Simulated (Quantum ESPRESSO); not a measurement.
# Band extrema and thermoelectric coefficients of AgI (Iodargyrite), part 2 of 4

Aim: where do the bands of AgI (Iodargyrite) have their extrema, how heavy are electrons and holes, and what Seebeck coefficient follows?

Quantum ESPRESSO 7.5; DFT PBEsol, scalar-relativistic, plane waves, PseudoDojo norm-conserving pseudopotentials.

So far, gap on the ground-state mesh (eV): step 2 (a first look on a coarse mesh) 1.24.

The database entry behind the starting cell is an old determination (1935), so it need not match the best structure at ambient conditions.

### 3. Ground state

The self-consistent density of the unstrained cell, on which its band runs build.

scf.in reads:

```
&control
   calculation = 'scf'
   prefix = 'x'
   outdir = './tmp'
   pseudo_dir = './pseudo'
   tprnfor = .true.
   tstress = .true.
/
&system
   ibrav = 0
   nat = 4
   ntyp = 2
   ecutwfc = 82.0
   occupations = 'fixed'
   nbnd = 28
/
&electrons
   conv_thr = 1.0d-12
   mixing_beta = 0.7
   electron_maxstep = 100
/
ATOMIC_SPECIES
 Ag    107.8682  Ag.upf
 I     126.9045  I.upf
CELL_PARAMETERS angstrom
     4.590000000    0.000000000    0.000000000
    -2.295000000    3.975057000    0.000000000
     0.000000000    0.000000000    7.520000000
ATOMIC_POSITIONS crystal
 Ag     0.666667000   0.333333000   0.630000000
 Ag     0.333333000   0.666667000   0.130000000
 I      0.666667000   0.333333000   0.000000000
 I      0.333333000   0.666667000   0.500000000
K_POINTS automatic
 9 9 4 0 0 0
```

Started as:

```bash
OMP_NUM_THREADS=1 mpirun -n 4 pw.x -nk 4 -in scf.in > scf.out
```

Output:

```text
[banner, memory and clock lines left out]
Program PWSCF v.7.5

     Message from routine setup:
     using ibrav=0 with symmetry is DISCOURAGED, use correct ibrav instead

     G-vector sticks info

     bravais-lattice index     =            0
     lattice parameter (alat)  =       8.6738  a.u.
     unit-cell volume          =     925.9137 (a.u.)^3
     number of atoms/cell      =            4
     number of atomic types    =            2
     number of electrons       =        52.00
     number of Kohn-Sham states=           28
     kinetic-energy cutoff     =      82.0000  Ry
     charge density cutoff     =     328.0000  Ry
     scf convergence threshold =      1.0E-12
     mixing beta               =       0.7000
     number of iterations used =            8  plain     mixing
     Exchange-correlation= PBESOL
                           (   1   4  10   8   0   0   0)

     celldm(1)=   8.673843  celldm(2)=   0.000000  celldm(3)=   0.000000
     celldm(4)=   0.000000  celldm(5)=   0.000000  celldm(6)=   0.000000

     crystal axes: (cart. coord. in units of alat)
               a(1) = (   1.000000   0.000000   0.000000 )
               a(2) = (  -0.500000   0.866025   0.000000 )
               a(3) = (   0.000000   0.000000   1.638344 )

     reciprocal axes: (cart. coord. in units 2 pi/alat)
               b(1) = (  1.000000  0.577350 -0.000000 )
               b(2) = (  0.000000  1.154700  0.000000 )
               b(3) = (  0.000000 -0.000000  0.610372 )

     PseudoPot. # 1 for Ag read from file:
     ./pseudo/Ag.upf
     Pseudo is Norm-conserving + core correction, Zval = 19.0
     Using radial grid of 1538 points,  6 beta functions with:
                l(1) =   0
                l(2) =   0
                l(3) =   1
                l(4) =   1
                l(5) =   2
                l(6) =   2

     PseudoPot. # 2 for I  read from file:
     ./pseudo/I.upf
     Pseudo is Norm-conserving + core correction, Zval =  7.0
     Using radial grid of 1182 points,  6 beta functions with:
                l(1) =   0
                l(2) =   0
                l(3) =   1
                l(4) =   1
                l(5) =   2
                l(6) =   2

     atomic species   valence    mass     pseudopotential
     Ag               19.00   107.86820     Ag( 1.00)
     I                 7.00   126.90450     I ( 1.00)

     12 Sym. Ops. (no inversion) found ( 6 have fractional translation)

   Cartesian axes

     site n.     atom                  positions (alat units)
         1        Ag     tau(   1) = (   0.5000005   0.2886749   1.0321569  )
         2        Ag     tau(   2) = (  -0.0000005   0.5773506   0.2129847  )
         3        I      tau(   3) = (   0.5000005   0.2886749   0.0000000  )
         4        I      tau(   4) = (  -0.0000005   0.5773506   0.8191721  )

     number of k points=    36
                       cart. coord. in units 2pi/alat
        k(    1) = (   0.0000000   0.0000000   0.0000000), wk =   0.0061728
        k(    2) = (   0.0000000   0.0000000   0.1525931), wk =   0.0123457
        k(    3) = (   0.0000000   0.0000000  -0.3051862), wk =   0.0061728
        k(    4) = (   0.0000000   0.1283000   0.0000000), wk =   0.0370370
        k(    5) = (   0.0000000   0.1283000   0.1525931), wk =   0.0740741
        k(    6) = (   0.0000000   0.1283000  -0.3051862), wk =   0.0370370
        k(    7) = (   0.0000000   0.2566001   0.0000000), wk =   0.0370370
        k(    8) = (   0.0000000   0.2566001   0.1525931), wk =   0.0740741
        k(    9) = (   0.0000000   0.2566001  -0.3051862), wk =   0.0370370
        k(   10) = (   0.0000000   0.3849001   0.0000000), wk =   0.0370370
        k(   11) = (   0.0000000   0.3849001   0.1525931), wk =   0.0740741
        k(   12) = (   0.0000000   0.3849001  -0.3051862), wk =   0.0370370
        k(   13) = (   0.0000000   0.5132002   0.0000000), wk =   0.0370370
        k(   14) = (   0.0000000   0.5132002   0.1525931), wk =   0.0740741
        k(   15) = (   0.0000000   0.5132002  -0.3051862), wk =   0.0370370
        k(   16) = (   0.1111111   0.1924501   0.0000000), wk =   0.0370370
[...]
k(   29) = (   0.2222222   0.3849001   0.1525931), wk =   0.0740741
        k(   30) = (   0.2222222   0.3849001  -0.3051862), wk =   0.0370370
        k(   31) = (   0.2222222   0.5132002   0.0000000), wk =   0.0740741
        k(   32) = (   0.2222222   0.5132002   0.1525931), wk =   0.1481481
        k(   33) = (   0.2222222   0.5132002  -0.3051862), wk =   0.0740741
        k(   34) = (   0.3333333   0.5773502   0.0000000), wk =   0.0123457
        k(   35) = (   0.3333333   0.5773502   0.1525931), wk =   0.0246914
        k(   36) = (   0.3333333   0.5773502  -0.3051862), wk =   0.0123457

     Dense  grid:    92775 G-vectors     FFT dimensions: (  50,  50,  90)

     Initial potential from superposition of free atoms

     starting charge      51.9990, renormalised to      52.0000
     Starting wfcs are   28 randomized atomic wfcs

     per-process dynamical memory:   106.9 Mb

     Self-consistent Calculation

     iteration #  1     ecut=    82.00 Ry     beta= 0.70
     Davidson diagonalization with overlap
     ethr =  1.00E-02,  avg # of iterations =  3.6

     Threshold (ethr) on eigenvalues was too large:
     Diagonalizing with lowered threshold

     Davidson diagonalization with overlap
     ethr =  5.38E-05,  avg # of iterations =  5.2

     total energy              =    -671.42790904 Ry
     estimated scf accuracy    <       0.04978776 Ry

     iteration #  2     ecut=    82.00 Ry     beta= 0.70
     Davidson diagonalization with overlap
     ethr =  9.57E-05,  avg # of iterations =  2.0

     total energy              =    -671.44072837 Ry
     estimated scf accuracy    <       0.05146733 Ry

     iteration #  3     ecut=    82.00 Ry     beta= 0.70
     Davidson diagonalization with overlap
     ethr =  9.57E-05,  avg # of iterations =  2.0

     total energy              =    -671.45087367 Ry
     estimated scf accuracy    <       0.00024968 Ry

     iteration #  4     ecut=    82.00 Ry     beta= 0.70
     Davidson diagonalization with overlap
     ethr =  4.80E-07,  avg # of iterations =  3.2

     total energy              =    -671.45093248 Ry
     estimated scf accuracy    <       0.00006713 Ry

     iteration #  5     ecut=    82.00 Ry     beta= 0.70
     Davidson diagonalization with overlap
     ethr =  1.29E-07,  avg # of iterations =  2.0

     total energy              =    -671.45093743 Ry
     estimated scf accuracy    <       0.00000531 Ry

     iteration #  6     ecut=    82.00 Ry     beta= 0.70
[...]
Davidson diagonalization with overlap
     ethr =  7.15E-11,  avg # of iterations =  2.0

     total energy              =    -671.45093989 Ry
     estimated scf accuracy    <          1.4E-10 Ry

     iteration #  9     ecut=    82.00 Ry     beta= 0.70
     Davidson diagonalization with overlap
     ethr =  2.70E-13,  avg # of iterations =  4.7

     total energy              =    -671.45093989 Ry
     estimated scf accuracy    <          1.0E-09 Ry

     iteration # 10     ecut=    82.00 Ry     beta= 0.70
     Davidson diagonalization with overlap
     ethr =  2.70E-13,  avg # of iterations =  3.0

     total energy              =    -671.45093989 Ry
     estimated scf accuracy    <          3.3E-11 Ry

     iteration # 11     ecut=    82.00 Ry     beta= 0.70
     Davidson diagonalization with overlap
     ethr =  1.00E-13,  avg # of iterations =  2.0

     End of self-consistent calculation

          k = 0.0000 0.0000 0.0000 ( 11597 PWs)   bands (ev):

   -85.0213 -85.0213 -48.5621 -48.5617 -48.5551 -48.5551 -48.5551 -48.5551
    -7.3748  -7.0784   1.2305   1.2566   1.3086   1.3086   1.4702   1.4702
     2.3735   2.3736   2.4661   2.4661   2.5469   4.7225   4.7225   5.4379
     5.4747   5.4747   6.7117   8.0632

          k = 0.0000 0.0000 0.1526 ( 11621 PWs)   bands (ev):

   -85.0213 -85.0213 -48.5620 -48.5617 -48.5551 -48.5551 -48.5551 -48.5551
    -7.3332  -7.1237   1.1790   1.1911   1.3267   1.3268   1.4401   1.4401
     2.3913   2.3913   2.4577   2.4577   2.9253   4.7539   4.8267   4.8268
     5.3578   5.3578   7.4017   8.1060

          k = 0.0000 0.0000-0.3052 ( 11680 PWs)   bands (ev):

   -85.0213 -85.0213 -48.5619 -48.5619 -48.5551 -48.5551 -48.5551 -48.5551
    -7.2303  -7.2302   1.1375   1.1375   1.3776   1.3776   1.3776   1.3776
     2.4290   2.4290   2.4290   2.4290   3.7669   3.7669   5.0860   5.0860
     5.0860   5.0860   8.0546   8.0546

          k = 0.0000 0.1283 0.0000 ( 11627 PWs)   bands (ev):

   -85.0213 -85.0213 -48.5620 -48.5617 -48.5552 -48.5552 -48.5551 -48.5551
    -7.3460  -7.0641   1.2510   1.2712   1.3163   1.3266   1.4637   1.4999
     2.3573   2.3727   2.4458   2.4718   2.5814   4.3863   4.5929   5.0092
     5.3578   5.3998   7.2176   8.4384

          k = 0.0000 0.1283 0.1526 ( 11637 PWs)   bands (ev):

   -85.0213 -85.0213 -48.5620 -48.5617 -48.5552 -48.5551 -48.5551 -48.5551
    -7.3062  -7.1069   1.1853   1.1974   1.3293   1.3464   1.4462   1.4679
     2.3798   2.3906   2.4591   2.4614   2.9395   4.4859   4.6037   4.7051
     5.1511   5.2742   7.7422   8.4828

          k = 0.0000 0.1283-0.3052 ( 11634 PWs)   bands (ev):

   -85.0213 -85.0213 -48.5619 -48.5619 -48.5552 -48.5551 -48.5551 -48.5551
[...]
4.9830   4.9830   8.4078   8.4079

          k = 0.0000 0.2566 0.0000 ( 11624 PWs)   bands (ev):

[...]
5.1201   5.2041   7.9775   9.0007

          k = 0.0000 0.2566 0.1526 ( 11640 PWs)   bands (ev):

[...]
4.9249   5.0612   8.2499   9.0517

          k = 0.0000 0.2566-0.3052 ( 11638 PWs)   bands (ev):

[...]
4.7306   4.7306   8.8714   8.8714

          k = 0.0000 0.3849 0.0000 ( 11620 PWs)   bands (ev):

[...]
4.7714   4.9747   8.5124   9.0773

          k = 0.0000 0.3849 0.1526 ( 11606 PWs)   bands (ev):

[...]
4.7095   4.8170   8.4478   9.1364

          k = 0.0000 0.3849-0.3052 ( 11604 PWs)   bands (ev):

[...]
4.4505   4.4505   8.8074   8.8074

          k = 0.0000 0.5132 0.0000 ( 11612 PWs)   bands (ev):

[...]
4.4712   4.8208   8.7076   9.0143

          k = 0.0000 0.5132 0.1526 ( 11593 PWs)   bands (ev):

[...]
4.5086   4.6547   8.4688   9.0216

          k = 0.0000 0.5132-0.3052 ( 11576 PWs)   bands (ev):

[...]
4.2662   4.2662   8.6474   8.6474

          k = 0.1111 0.1925 0.0000 ( 11613 PWs)   bands (ev):

[...]
5.2036   5.2268   7.8102   8.9542

          k = 0.1111 0.1925 0.1526 ( 11648 PWs)   bands (ev):

[...]
k = 0.1111 0.1925-0.3052 ( 11648 PWs)   bands (ev):

[...]
k = 0.1111 0.3208 0.0000 ( 11619 PWs)   bands (ev):

[...]
k = 0.1111 0.3208 0.1526 ( 11623 PWs)   bands (ev):

[...]
k = 0.1111 0.3208-0.3052 ( 11622 PWs)   bands (ev):

[...]
k = 0.1111 0.4491 0.0000 ( 11601 PWs)   bands (ev):

[...]
k = 0.1111 0.4491 0.1526 ( 11596 PWs)   bands (ev):

[...]
k = 0.1111 0.4491-0.3052 ( 11604 PWs)   bands (ev):

[...]
k = 0.1111 0.5774 0.0000 ( 11602 PWs)   bands (ev):

[...]
k = 0.1111 0.5774 0.1526 ( 11601 PWs)   bands (ev):

[...]
k = 0.1111 0.5774-0.3052 ( 11566 PWs)   bands (ev):

[...]
k = 0.2222 0.3849 0.0000 ( 11587 PWs)   bands (ev):

[...]
k = 0.2222 0.3849 0.1526 ( 11591 PWs)   bands (ev):

[...]
4.4431   4.6238   8.9832   9.6876

          k = 0.2222 0.3849-0.3052 ( 11588 PWs)   bands (ev):

[...]
4.3227   4.3227   9.2251   9.2252

          k = 0.2222 0.5132 0.0000 ( 11616 PWs)   bands (ev):

[...]
4.2478   4.4042   9.4705   9.8543

          k = 0.2222 0.5132 0.1526 ( 11606 PWs)   bands (ev):

[...]
4.1808   4.4025   9.2040   9.7139

          k = 0.2222 0.5132-0.3052 ( 11592 PWs)   bands (ev):

[...]
4.3285   4.3285   9.2089   9.2089

          k = 0.3333 0.5774 0.0000 ( 11646 PWs)   bands (ev):

[...]
-7.0110  -7.0109   1.2707   1.4909   1.4910   1.6436   1.6436   1.6924
     2.3665   2.3665   2.3764   2.3952   2.8905   2.8905   2.9069   3.9402
     3.9402   4.2042   9.7153   9.9294

          k = 0.3333 0.5774 0.1526 ( 11607 PWs)   bands (ev):

   -85.0213 -85.0213 -48.5619 -48.5618 -48.5554 -48.5553 -48.5553 -48.5552
    -7.0097  -7.0097   1.3126   1.3287   1.3287   1.5981   1.6924   1.6924
     2.3723   2.3900   2.4760   2.4761   2.8247   2.8247   3.1135   4.0061
     4.1370   4.1370   9.6455   9.6455

          k = 0.3333 0.5774-0.3052 ( 11622 PWs)   bands (ev):

   -85.0213 -85.0213 -48.5619 -48.5618 -48.5554 -48.5553 -48.5553 -48.5552
    -7.0085  -7.0085   1.2180   1.2180   1.4328   1.4328   1.7066   1.7066
     2.3784   2.3785   2.6052   2.6052   2.7296   2.7296   3.5597   3.5597
     4.3398   4.3398   9.3239   9.3240

     highest occupied, lowest unoccupied level (ev):     5.4747    6.7117

!    total energy              =    -671.45093989 Ry
     estimated scf accuracy    <          3.2E-14 Ry

     The total energy is the sum of the following terms:
     one-electron contribution =    -472.41528407 Ry
     hartree contribution      =     249.38448999 Ry
     xc contribution           =    -107.84804756 Ry
     ewald contribution        =    -340.57209825 Ry

     convergence has been achieved in  11 iterations

     Forces acting on atoms (cartesian axes, Ry/au):

     atom    1 type  1   force =     0.00000000    0.00000000   -0.00317697
     atom    2 type  1   force =     0.00000000    0.00000000   -0.00317697
     atom    3 type  2   force =    -0.00000000   -0.00000000    0.00317697
     atom    4 type  2   force =     0.00000000    0.00000000    0.00317697

     Total force =     0.006354     Total SCF correction =     0.000000

     Computing stress (Cartesian axis) and pressure

          total   stress  (Ry/bohr**3)                   (kbar)     P=       -6.43
  -0.00005479  -0.00000000  -0.00000000           -8.06       -0.00       -0.00
  -0.00000000  -0.00005479  -0.00000000           -0.00       -8.06       -0.00
  -0.00000000  -0.00000000  -0.00002150           -0.00       -0.00       -3.16

     XML data file, charge density, pseudopotentials, collected wavefunctions
```

Elapsed: 37 s, on 4 MPI ranks of Intel Xeon 6975P-C (Granite Rapids), shared host; peak memory 0.2 GiB.

Numbers from this step:

```
free energy     : -9135.5554 eV
energy per atom : -2283.8889 eV
pressure        : -0.6427 GPa
```

Force by atom:

| atom | x (eV/Å) | y (eV/Å) | z (eV/Å) | size |
| --- | --- | --- | --- | --- |
| Ag1 | 0.0000 | 0.0000 | -0.0817 | 0.0817 |
| Ag2 | 0.0000 | 0.0000 | -0.0817 | 0.0817 |
| I3 | 0.0000 | 0.0000 | 0.0817 | 0.0817 |
| I4 | 0.0000 | 0.0000 | 0.0817 | 0.0817 |

At this level the gap is 1.24 eV on the k-mesh of the self-consistent run, which can miss the band edges.

(Continued in part 3 of 4.)

[Launcher and loader lines and one remark on files are left out of these logs.]

[Logs are printed without paths, hosts, clocks, repeated set-up lines and the standing remarks that a program may print on its own settings, such as how far it seeks lower states.]

[Hosts, paths, dates, database ids (printed as entryN), source tags and the programs' standing remarks are cut or masked in the printed files.]
